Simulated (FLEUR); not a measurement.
# How the functional moves the magnetism of GaFe3

Two starts of GaFe3 are run at each set of the functional. What moves?

Main program and level: FLEUR MaX-R8.1; several functionals; all-electron FLAPW, Dirac cores, scalar-relativistic bands.

**1. The structure**

Symmetry: Pm-3m, No. 221, cubic system. Conventional cell: a = 3.701 Å, b = 3.701 Å, c = 3.701 Å, α = 90.00°, β = 90.00°, γ = 90.00°. Ga has 12 Fe at 2.62 Å nearest. Nearest to Fe lie 4 Ga at 2.62 Å and 8 Fe at 2.62 Å. Farther neighbours are not listed.

As a file:

```xyz
4
Lattice="3.7010 0.0000 0.0000 0.0000 3.7010 0.0000 0.0000 0.0000 3.7010" Properties=species:S:1:pos:R:3 pbc="T T T"
Ga    0.0000    0.0000    0.0000
Fe    0.0000    1.8505    1.8505
Fe    1.8505    0.0000    1.8505
Fe    1.8505    1.8505    0.0000
```

**2. Set 1 (LDA (VWN)), start ferro +++**

Each set takes another functional on the same cell and mesh.

inpgen writes inp.xml from crystal.txt; cutoffs, mixing, functional, smearing and local orbitals are then set in the file. The k list default-1 (kpts.xml, not shown) is a Γ-centred 8×8×8 mesh; where the ranks do not divide the number of points, some are split in two of half the weight.

inp.xml reads:

```
<?xml version="1.0" encoding="UTF-8" standalone="no"?>
<fleurInput fleurInputVersion="0.39">
   <comment>
      GaFe3
   </comment>
   <calculationSetup>
      <cutoffs Kmax="3.6" Gmax="14.4" GmaxXC="14.4" numbands="0"/>
      <scfLoop itmax="90" minDistance="0.00002" maxIterBroyd="15" imix="Anderson" alpha="0.05" precondParam="0.0" spinf="2.0" sdNocoIR="T"/>
      <coreElectrons ctail="T" frcor="F" kcrel="0" coretail_lmax="0"/>
      <xcFunctional name="vwn" relativisticCorrections="F"/>
      <magnetism jspins="2"/>
      <soc l_soc="F" theta="0.0" phi="0.0" spav="F"/>
      <expertModes spex="0" secvar="F"/>
      <geometryOptimization l_f="F" forcealpha="1.0" forcemix="BFGS" epsdisp="0.00001" epsforce="0.00001"/>
      <ldaU l_linMix="F" mixParam="0.05" spinf="1.0"/>
   </calculationSetup>
   <cell>
      <bzIntegration valenceElectrons="61.0" mode="hist" fermiSmearingEnergy="0.00183747">
         <kPointListSelection listName="default-1"/>
         <xi:include xmlns:xi="http://www.w3.org/2001/XInclude" href="kpts.xml"> </xi:include>
      </bzIntegration>
      <xi:include xmlns:xi="http://www.w3.org/2001/XInclude" href="sym.xml"> </xi:include>
      <bulkLattice scale="1.0">
         <bravaisMatrix>
            <row-1>    6.9938763871446001     0.0000000000000000     0.0000000000000000</row-1>
            <row-2>    0.0000000000000000     6.9938763871446001     0.0000000000000000</row-2>
            <row-3>    0.0000000000000000     0.0000000000000000     6.9938763871446001</row-3>
         </bravaisMatrix>
      </bulkLattice>
   </cell>
   <atomSpecies>
      <species name="Gallium (Ga)" element="Ga" atomicNumber="31">
         <mtSphere radius="2.41" gridPoints="797" logIncrement="0.016"/>
         <atomicCutoffs lmax="10" lnonsphr="8"/>
         <electronConfig flipSpins="F">
            <coreConfig>(1s1/2) (2s1/2) (2p1/2) (2p3/2) (3s1/2) (3p1/2) (3p3/2)</coreConfig>
            <valenceConfig>(4s1/2) (3d3/2) (3d5/2) (4p1/2) (4p3/2)</valenceConfig>
            <stateOccupation state="(4p1/2)" spinUp="0.166667" spinDown="0.166667"/>
            <stateOccupation state="(4p3/2)" spinUp="0.333333" spinDown="0.333333"/>
         </electronConfig>
         <energyParameters s="4" p="4" d="3" f="4"/>
      </species>
      <species name="Iron (Fe) 2.800" element="Fe" atomicNumber="26">
         <mtSphere radius="2.41" gridPoints="797" logIncrement="0.015"/>
         <atomicCutoffs lmax="10" lnonsphr="8"/>
         <electronConfig flipSpins="F">
            <coreConfig>(1s1/2) (2s1/2) (2p1/2) (2p3/2)</coreConfig>
            <valenceConfig>(3s1/2) (3p1/2) (3p3/2) (4s1/2) (3d3/2) (3d5/2)</valenceConfig>
            <stateOccupation state="(3d3/2)" spinUp="1.4" spinDown="1.0"/>
            <stateOccupation state="(3d5/2)" spinUp="3.0" spinDown="0.6"/>
         </electronConfig>
         <energyParameters s="4" p="4" d="3" f="4"/>
         <lo type="SCLO" l="0" n="3" eDeriv="0"/>
         <lo type="SCLO" l="1" n="3" eDeriv="0"/>
      </species>
   </atomSpecies>
   <atomGroups>
      <atomGroup species="Gallium (Ga)">
         <relPos label="                   1">.0000000000 .0000000000 .0000000000</relPos>
         <force calculate="T" relaxXYZ="TTT"/>
      </atomGroup>
      <atomGroup species="Iron (Fe) 2.800">
         <relPos label="                   2">.0000000000 1.000/2.000 1.000/2.000</relPos>
         <relPos label="                   3">1.000/2.000 .0000000000 1.000/2.000</relPos>
         <relPos label="                   4">1.000/2.000 1.000/2.000 .0000000000</relPos>
         <force calculate="T" relaxXYZ="TTT"/>
      </atomGroup>
   </atomGroups>
   <output dos="F" band="F" slice="F">
      <bandDOS minEnergy="-.5*Htr" maxEnergy="0.5*Htr" sigma="0.015" storeEVData="T"/>
      <plotting iplot="0" polar="F">
         <plot TwoD="T" vec1="  1.0  0.0  0.0" vec2="  0.0  1.0  0.0" vec3="  0.0  0.0  1.0" zero="  0.0  0.0  0.0" file="plot"/>
      </plotting>
      <moessbauerParams electricFieldGradient="F" isomerShift="F" coreHyperfine="F" valenceHyperfine="F"/>
   </output>
</fleurInput>
```

crystal.txt reads:

```
GaFe3
&input film=F cartesian=F /
3.70100000000  0.00000000000  0.00000000000
0.00000000000  3.70100000000  0.00000000000
0.00000000000  0.00000000000  3.70100000000
1.8897261246
1.0 1.0 1.0

4
31 0.00000000000  0.00000000000  0.00000000000
26 0.00000000000  0.50000000000  0.50000000000 : 2.800
26 0.50000000000  0.00000000000  0.50000000000 : 2.800
26 0.50000000000  0.50000000000  0.00000000000 : 2.800

&kpt div1=8 div2=8 div3=8 gamma=T /
```

Command:

```console
$ OMP_NUM_THREADS=1 inpgen -f crystal.txt > inpgen.log  # inp.xml is then edited as shown
$ OMP_NUM_THREADS=1 mpirun -n 4 fleur_MPI > fleur.log
```

Log:

```text
Welcome to FLEUR        (www.flapw.de)
      MaX-Release 8.1          (www.max-centre.eu)

 ========== k-point set info ==========
 Selected k-point list: default-1
 k-point list type: mesh
 0 x 0 x 0
 Number of k points: 36

 ------------Calculation Setup---------------------------
 Number of MPI-tasks      :            4
 Number of PE/node        :            4
 Number of OMP-threads    :            1
 k-points in parallel     :            4
 pe's per k-point         :            1
 No of k-point loops      :            9
 Eigenvalue solver        :       lapack
 Number of basis functions:          310
 Approximate size of matrices (H+S) per k-point:         0.001 GB
 --------------------------------------------------------
 Iteration:     1   Distance:      11.85226299 me/bohr^3
 Iteration:     2   Distance:      11.28635201 me/bohr^3
 Iteration:     3   Distance:       7.37220009 me/bohr^3
 Iteration:     4   Distance:       4.24232571 me/bohr^3
 Iteration:     5   Distance:       3.62269554 me/bohr^3
 Iteration:     6   Distance:       1.04953796 me/bohr^3
 Iteration:     7   Distance:       0.76033550 me/bohr^3
 Iteration:     8   Distance:       0.17654104 me/bohr^3
 Iteration:     9   Distance:       0.15778647 me/bohr^3
 Iteration:    10   Distance:       0.06248470 me/bohr^3
 Iteration:    11   Distance:       0.02951306 me/bohr^3
 Iteration:    12   Distance:       0.01327834 me/bohr^3
 Iteration:    13   Distance:       0.00589517 me/bohr^3
 Iteration:    14   Distance:       0.00346813 me/bohr^3
 Iteration:    15   Distance:       0.00115713 me/bohr^3
 Iteration:    16   Distance:       0.00110501 me/bohr^3
 Iteration:    17   Distance:       0.00048702 me/bohr^3
 Iteration:    18   Distance:       0.00024116 me/bohr^3
 Iteration:    19   Distance:       0.00006136 me/bohr^3
 Iteration:    20   Distance:       0.00001500 me/bohr^3

 ********************************************************************
 Run finished successfully
 Stop message:
   all done
 ********************************************************************

--- out.xml (last complete iteration) ---
<iteration numberForCurrentRun="   20" overallNumber="   20">
         [... left out ...]
         <bandgap value="0.0055072983" units="eV"/>
         <sumValenceSingleParticleEnergies value="-41.7077735942" units="Htr"/>
         <FermiEnergy value="0.3280860950" units="Htr"/>
         <valenceDensity>
            <mtCharges spin="1">
               <mtCharge atomType="1" total="5.9065368" s="0.4592184" p="0.4258383" d="4.9977507" f="0.0179760"/>
               <mtCharge atomType="2" total="8.7640722" s="1.2118929" p="3.2133909" d="4.3204513" f="0.0140178"/>
            </mtCharges>
            <mtCharges spin="2">
               <mtCharge atomType="1" total="6.0189293" s="0.4671788" p="0.5521234" d="4.9829589" f="0.0134365"/>
               <mtCharge atomType="2" total="6.3781186" s="1.2091788" p="3.2173526" d="1.9371187" f="0.0117631"/>
            </mtCharges>
            <spinDependentCharge spin="1" total="33.9920854" interstitial="1.7933321" mtSpheres="32.1987533"/>
            <spinDependentCharge spin="2" total="27.0079146" interstitial="1.8546295" mtSpheres="25.1532852"/>
            <totalCharge value="61.0000000000"/>
         </valenceDensity>
         [... left out ...]
         <magneticMomentsInMTSpheres units="muBohr">
            <globalMagMoment atomType="1" vec="0.00000   0.00000  -0.11239"/>
            <localMagMoment atomType="1" vec="0.00000   0.00000  -0.11239"/>
            <globalMagMoment atomType="2" vec="0.00000   0.00000   2.38595"/>
            <localMagMoment atomType="2" vec="0.00000   0.00000   2.38595"/>
         </magneticMomentsInMTSpheres>
         [... left out ...]
         <totalEnergy value="    -5753.1237122453" units="Htr">
            <sumOfEigenvalues value="    -3313.6241654563">
               <coreElectrons value="-3271.9163918621"/>
               <valenceElectrons value="-41.7077735942"/>
            </sumOfEigenvalues>
            <densityCoulombPotentialIntegral value="-8844.5361733411"/>
            <densityEffectivePotentialIntegral value="-9154.2228285328"/>
            <chargeDenXCDenIntegral value="-233.9273722402"/>
            <FockExchangeEnergyValence value="0.0000000000"/>
            <FockExchangeEnergyCore value="0.0000000000"/>
         [... left out ...]
            <tkbTimesEntropy value="0.0005339434"/>
            <freeEnergy value="-5753.1242461887"/>
            <extrapolationTo0K value="-5753.1239792170"/>
         </totalEnergy>
         <densityConvergence units="me/bohr^3">
            <chargeDensity spin="1" distance="0.0000093511"/>
            <chargeDensity spin="2" distance="0.0000097001"/>
            <overallChargeDensity distance="0.0000150018"/>
            <spinDensity distance="0.0000117480"/>
         </densityConvergence>
      </iteration>
```

It took 23 s on 4 MPI ranks of AMD EPYC 9R14 (Zen 4), shared host; peak memory 0.27 GiB; 92 s of CPU time.

Spin moment in the muffin-tin sphere by atom:

```csv
atom,spin moment in the muffin-tin sphere (μB)
Ga1,-0.11
Fe2,2.39
Fe3,2.39
Fe4,2.39
```

Read from the output:

| Quantity | Value |
| --- | --- |
| free energy | -156550.4860 eV |
| program's band gap on this mesh (in a metal only a level spacing) | 0.005507 eV |
| magnetization | 6.984 μB |
| final state | ferromagnetic, with opposed induced moments |

After 20 cycles the largest moment stands at 2.39 μB.

**3. Set 1 (LDA (VWN)), start ferri ++-**

The second start gives the energy difference between the two end states, the quantity that is followed from set to set.

Changes to inp.xml since step 2:

```diff
@@ -55,2 +55,15 @@
       </species>
+      <species name="Iron (Fe) -2.800" element="Fe" atomicNumber="26">
+         <mtSphere radius="2.41" gridPoints="797" logIncrement="0.015"/>
+         <atomicCutoffs lmax="10" lnonsphr="8"/>
+         <electronConfig flipSpins="F">
+            <coreConfig>(1s1/2) (2s1/2) (2p1/2) (2p3/2)</coreConfig>
+            <valenceConfig>(3s1/2) (3p1/2) (3p3/2) (4s1/2) (3d3/2) (3d5/2)</valenceConfig>
+            <stateOccupation state="(3d3/2)" spinUp="1.0" spinDown="1.4"/>
+            <stateOccupation state="(3d5/2)" spinUp="0.6" spinDown="3.0"/>
+         </electronConfig>
+         <energyParameters s="4" p="4" d="3" f="4"/>
+         <lo type="SCLO" l="0" n="3" eDeriv="0"/>
+         <lo type="SCLO" l="1" n="3" eDeriv="0"/>
+      </species>
    </atomSpecies>
@@ -64,2 +77,5 @@
          <relPos label="                   3">1.000/2.000 .0000000000 1.000/2.000</relPos>
+         <force calculate="T" relaxXYZ="TTT"/>
+      </atomGroup>
+      <atomGroup species="Iron (Fe) -2.800">
          <relPos label="                   4">1.000/2.000 1.000/2.000 .0000000000</relPos>
```

Changes to crystal.txt since step 2:

```diff
@@ -12,3 +12,3 @@
 26 0.50000000000  0.00000000000  0.50000000000 : 2.800
-26 0.50000000000  0.50000000000  0.00000000000 : 2.800
+26 0.50000000000  0.50000000000  0.00000000000 : -2.800
```

Log:

```text
[banner, memory and clock lines left out]
Welcome to FLEUR        (www.flapw.de)
      MaX-Release 8.1          (www.max-centre.eu)

 ========== k-point set info ==========
 Selected k-point list: default-1
 k-point list type: mesh
 0 x 0 x 0
 Number of k points: 76

 [... set-up left out ...]
 Iteration:     1   Distance:      14.33871182 me/bohr^3
 Iteration:     2   Distance:      13.68556231 me/bohr^3
 Iteration:     3   Distance:       9.90539492 me/bohr^3
 Iteration:     4   Distance:       7.90864676 me/bohr^3
 Iteration:     5   Distance:       3.61897820 me/bohr^3
 Iteration:     6   Distance:       2.90025287 me/bohr^3
 Iteration:     7   Distance:       2.20292011 me/bohr^3
 Iteration:     8   Distance:       1.99338169 me/bohr^3
[... lines left out ...]
[... 14 iterations left out ...]
[... lines left out ...]
 Iteration:    29   Distance:       0.00008959 me/bohr^3
 Iteration:    30   Distance:       0.00008297 me/bohr^3
 Iteration:    31   Distance:       0.00007884 me/bohr^3
 Iteration:    32   Distance:       0.00003092 me/bohr^3
 Iteration:    33   Distance:       0.00002611 me/bohr^3
 Iteration:    34   Distance:       0.00001712 me/bohr^3

 ********************************************************************
 Run finished successfully
 Stop message:
   all done
 ********************************************************************

--- out.xml (last complete iteration) ---
<iteration numberForCurrentRun="   34" overallNumber="   34">
         [... left out ...]
         <bandgap value="0.0036856859" units="eV"/>
         <sumValenceSingleParticleEnergies value="-41.7943668135" units="Htr"/>
         <FermiEnergy value="0.3290791758" units="Htr"/>
         [... left out ...]
         <magneticMomentsInMTSpheres units="muBohr">
            <globalMagMoment atomType="1" vec="0.00000   0.00000  -0.02168"/>
            <globalMagMoment atomType="2" vec="0.00000   0.00000   2.06912"/>
            <globalMagMoment atomType="3" vec="0.00000   0.00000  -2.03098"/>
         </magneticMomentsInMTSpheres>
         [... left out ...]
         <totalEnergy value="    -5753.0963160795" units="Htr">
            <sumOfEigenvalues value="    -3313.8441895906">
               <coreElectrons value="-3272.0498227772"/>
               <valenceElectrons value="-41.7943668135"/>
            </sumOfEigenvalues>
         [... left out ...]
            <freeEnergy value="-5753.0980008704"/>
            <extrapolationTo0K value="-5753.0971584750"/>
         </totalEnergy>
         <densityConvergence units="me/bohr^3">
            <chargeDensity spin="1" distance="0.0000094218"/>
            <chargeDensity spin="2" distance="0.0000105774"/>
            <overallChargeDensity distance="0.0000103952"/>
            <spinDensity distance="0.0000171243"/>
         </densityConvergence>
      </iteration>
```

Wall time 62 s (4 MPI ranks); peak memory 0.33 GiB; 4.1 min of CPU time.

Spin moment in the muffin-tin sphere by atom:

```csv
atom,spin moment in the muffin-tin sphere (μB)
Ga1,-0.02
Fe2,2.07
Fe3,2.07
Fe4,-2.03
```

Numbers from this step:

- free energy: -156549.7718 eV
- program's band gap on this mesh (in a metal only a level spacing): 0.003686 eV
- magnetization: 2.072 μB
- final state: ferrimagnetic

This start lies +238.1 meV a seeded atom from the first; its largest moment is 2.07 μB.

**4. Set 2 (PBE), start ferro +++**

Changes to inp.xml since step 3:

```diff
@@ -9,3 +9,3 @@
       <coreElectrons ctail="T" frcor="F" kcrel="0" coretail_lmax="0"/>
-      <xcFunctional name="vwn" relativisticCorrections="F"/>
+      <xcFunctional name="pbe" relativisticCorrections="F"/>
       <magnetism jspins="2"/>
@@ -55,15 +55,2 @@
       </species>
-      <species name="Iron (Fe) -2.800" element="Fe" atomicNumber="26">
-         <mtSphere radius="2.41" gridPoints="797" logIncrement="0.015"/>
-         <atomicCutoffs lmax="10" lnonsphr="8"/>
-         <electronConfig flipSpins="F">
-            <coreConfig>(1s1/2) (2s1/2) (2p1/2) (2p3/2)</coreConfig>
-            <valenceConfig>(3s1/2) (3p1/2) (3p3/2) (4s1/2) (3d3/2) (3d5/2)</valenceConfig>
-            <stateOccupation state="(3d3/2)" spinUp="1.0" spinDown="1.4"/>
-            <stateOccupation state="(3d5/2)" spinUp="0.6" spinDown="3.0"/>
-         </electronConfig>
-         <energyParameters s="4" p="4" d="3" f="4"/>
-         <lo type="SCLO" l="0" n="3" eDeriv="0"/>
-         <lo type="SCLO" l="1" n="3" eDeriv="0"/>
-      </species>
    </atomSpecies>
@@ -77,5 +64,2 @@
          <relPos label="                   3">1.000/2.000 .0000000000 1.000/2.000</relPos>
-         <force calculate="T" relaxXYZ="TTT"/>
-      </atomGroup>
-      <atomGroup species="Iron (Fe) -2.800">
          <relPos label="                   4">1.000/2.000 1.000/2.000 .0000000000</relPos>
```

Changes to crystal.txt since step 3:

```diff
@@ -12,3 +12,3 @@
 26 0.50000000000  0.00000000000  0.50000000000 : 2.800
-26 0.50000000000  0.50000000000  0.00000000000 : -2.800
+26 0.50000000000  0.50000000000  0.00000000000 : 2.800
```

Log:

```text
[banner, memory and clock lines left out]
Welcome to FLEUR        (www.flapw.de)
      MaX-Release 8.1          (www.max-centre.eu)

 ========== k-point set info ==========
 Selected k-point list: default-1
 k-point list type: mesh
 0 x 0 x 0
 Number of k points: 36

 [... set-up left out ...]
 Iteration:     1   Distance:      10.94886490 me/bohr^3
 Iteration:     2   Distance:      10.46070456 me/bohr^3
 Iteration:     3   Distance:       7.07811833 me/bohr^3
 Iteration:     4   Distance:       4.28420190 me/bohr^3
 Iteration:     5   Distance:       4.03461386 me/bohr^3
[...]
<sumOfEigenvalues value="    -3318.8751942872">
               <coreElectrons value="-3277.6038237847"/>
               <valenceElectrons value="-41.2713705025"/>
            </sumOfEigenvalues>
         [... left out ...]
            <freeEnergy value="-5762.5492646329"/>
            <extrapolationTo0K value="-5762.5490094213"/>
         </totalEnergy>
         <densityConvergence units="me/bohr^3">
            <chargeDensity spin="1" distance="0.0000038360"/>
            <chargeDensity spin="2" distance="0.0000044130"/>
            <overallChargeDensity distance="0.0000063132"/>
            <spinDensity distance="0.0000053407"/>
         </densityConvergence>
      </iteration>
```

The job ended after 28 s (4 MPI ranks; peak memory 0.27 GiB; 1.9 min of CPU time).

This step gave:

| Quantity | Value |
| --- | --- |
| free energy | -156806.9538 eV |
| program's band gap on this mesh (in a metal only a level spacing) | 0.06148 eV |
| magnetization | 7.029 μB |
| final state | ferromagnetic, with opposed induced moments |
| largest moment | 2.438 μB |

The largest moment moves by +0.05 μB from set 1, at 1.2 times its CPU time.

(Continued in part 2 of 3.)

[Logs and program files are shortened in this print: banners, set-up blocks, solver, clock and traceback lines can be left out without a mark of their own.]

[Logs are printed without paths, hosts, clocks, repeated set-up lines and the standing remarks that a program may print on its own settings, such as how far it seeks lower states.]

[Hosts, paths, dates, database ids (printed as entryN), source tags and the programs' standing remarks are cut or masked in the printed files.]

[Where a cell is said to come from a database of computed structures, the database is the Materials Project.]
